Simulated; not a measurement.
In doubt: masses and optical values from hybrid runs of this build are listed as unsure (in some of the runs), which bears on the screening that GW takes from such a start.

LiGeN (P6_3mc), computed twice by G0W0.

```yaml
crystal:
  lattice:
    - [3.01241, 0.00000, 0.00000]
    - [-1.50620, 2.60882, 0.00000]
    - [0.00000, 0.00000, 9.41946]
  atoms:
    - { symbol: Li, position: [0.66667, 0.33333, 0.74339] }
    - { symbol: Li, position: [0.33333, 0.66667, 0.24339] }
    - { symbol: Ge, position: [0.00000, 0.00000, 0.49802] }
    - { symbol: Ge, position: [0.00000, 0.00000, 0.99802] }
    - { symbol: N, position: [0.33333, 0.66667, 0.60322] }
    - { symbol: N, position: [0.66667, 0.33333, 0.10322] }
```

The cell and positions are those that the Materials Project relaxed with its own functionals (PBE, PBE+U or r2SCAN), kept fixed.

The first (start PBEsol, 6×6×2 mesh, 168 empty bands, screening to 100 eV, PAW set soft_1 files; 1 × NVIDIA H100 80GB HBM3 (shared by 6 runs) with 2 threads of AMD EPYC 7R13 (Zen 3), shared host) gave, on its mesh: starting gap 1.42 eV, G0W0 gap 2.09 eV, RPA ε∞ (mean) 7.84, 26 s.

The second gave: starting gap 7.74 eV, G0W0 gap 4.01 eV, RPA ε∞ (mean) 2.92, 57 s.

What was changed in the input? Choose among start, files, mesh, bands and cutoff, frequency model or another key.

Changed: start from PBEsol to Hartree-Fock. A jump of this size in the start, with ε∞ moving the other way, marks another functional. Other changes could give like numbers; this is the one that was made.

Limits: not at the basis limit; no spin-orbit coupling.

[Paths, hosts, dates, memory and timing lines, banners, echoed tables and standing remarks are left out of the program output.]

[Logs are printed without paths, hosts, clocks, repeated set-up lines and the standing remarks that a program may print on its own settings, such as how far it seeks lower states.]

[Runs of the session that timed out or met a known fault of the program may be left out.]

[Cells called generated may have been cut or substituted from an entry of the Crystallography Open Database or the Materials Project.]

[Hosts, paths, dates, database ids (printed as entryN), source tags and the programs' standing remarks are cut or masked in the printed files.]
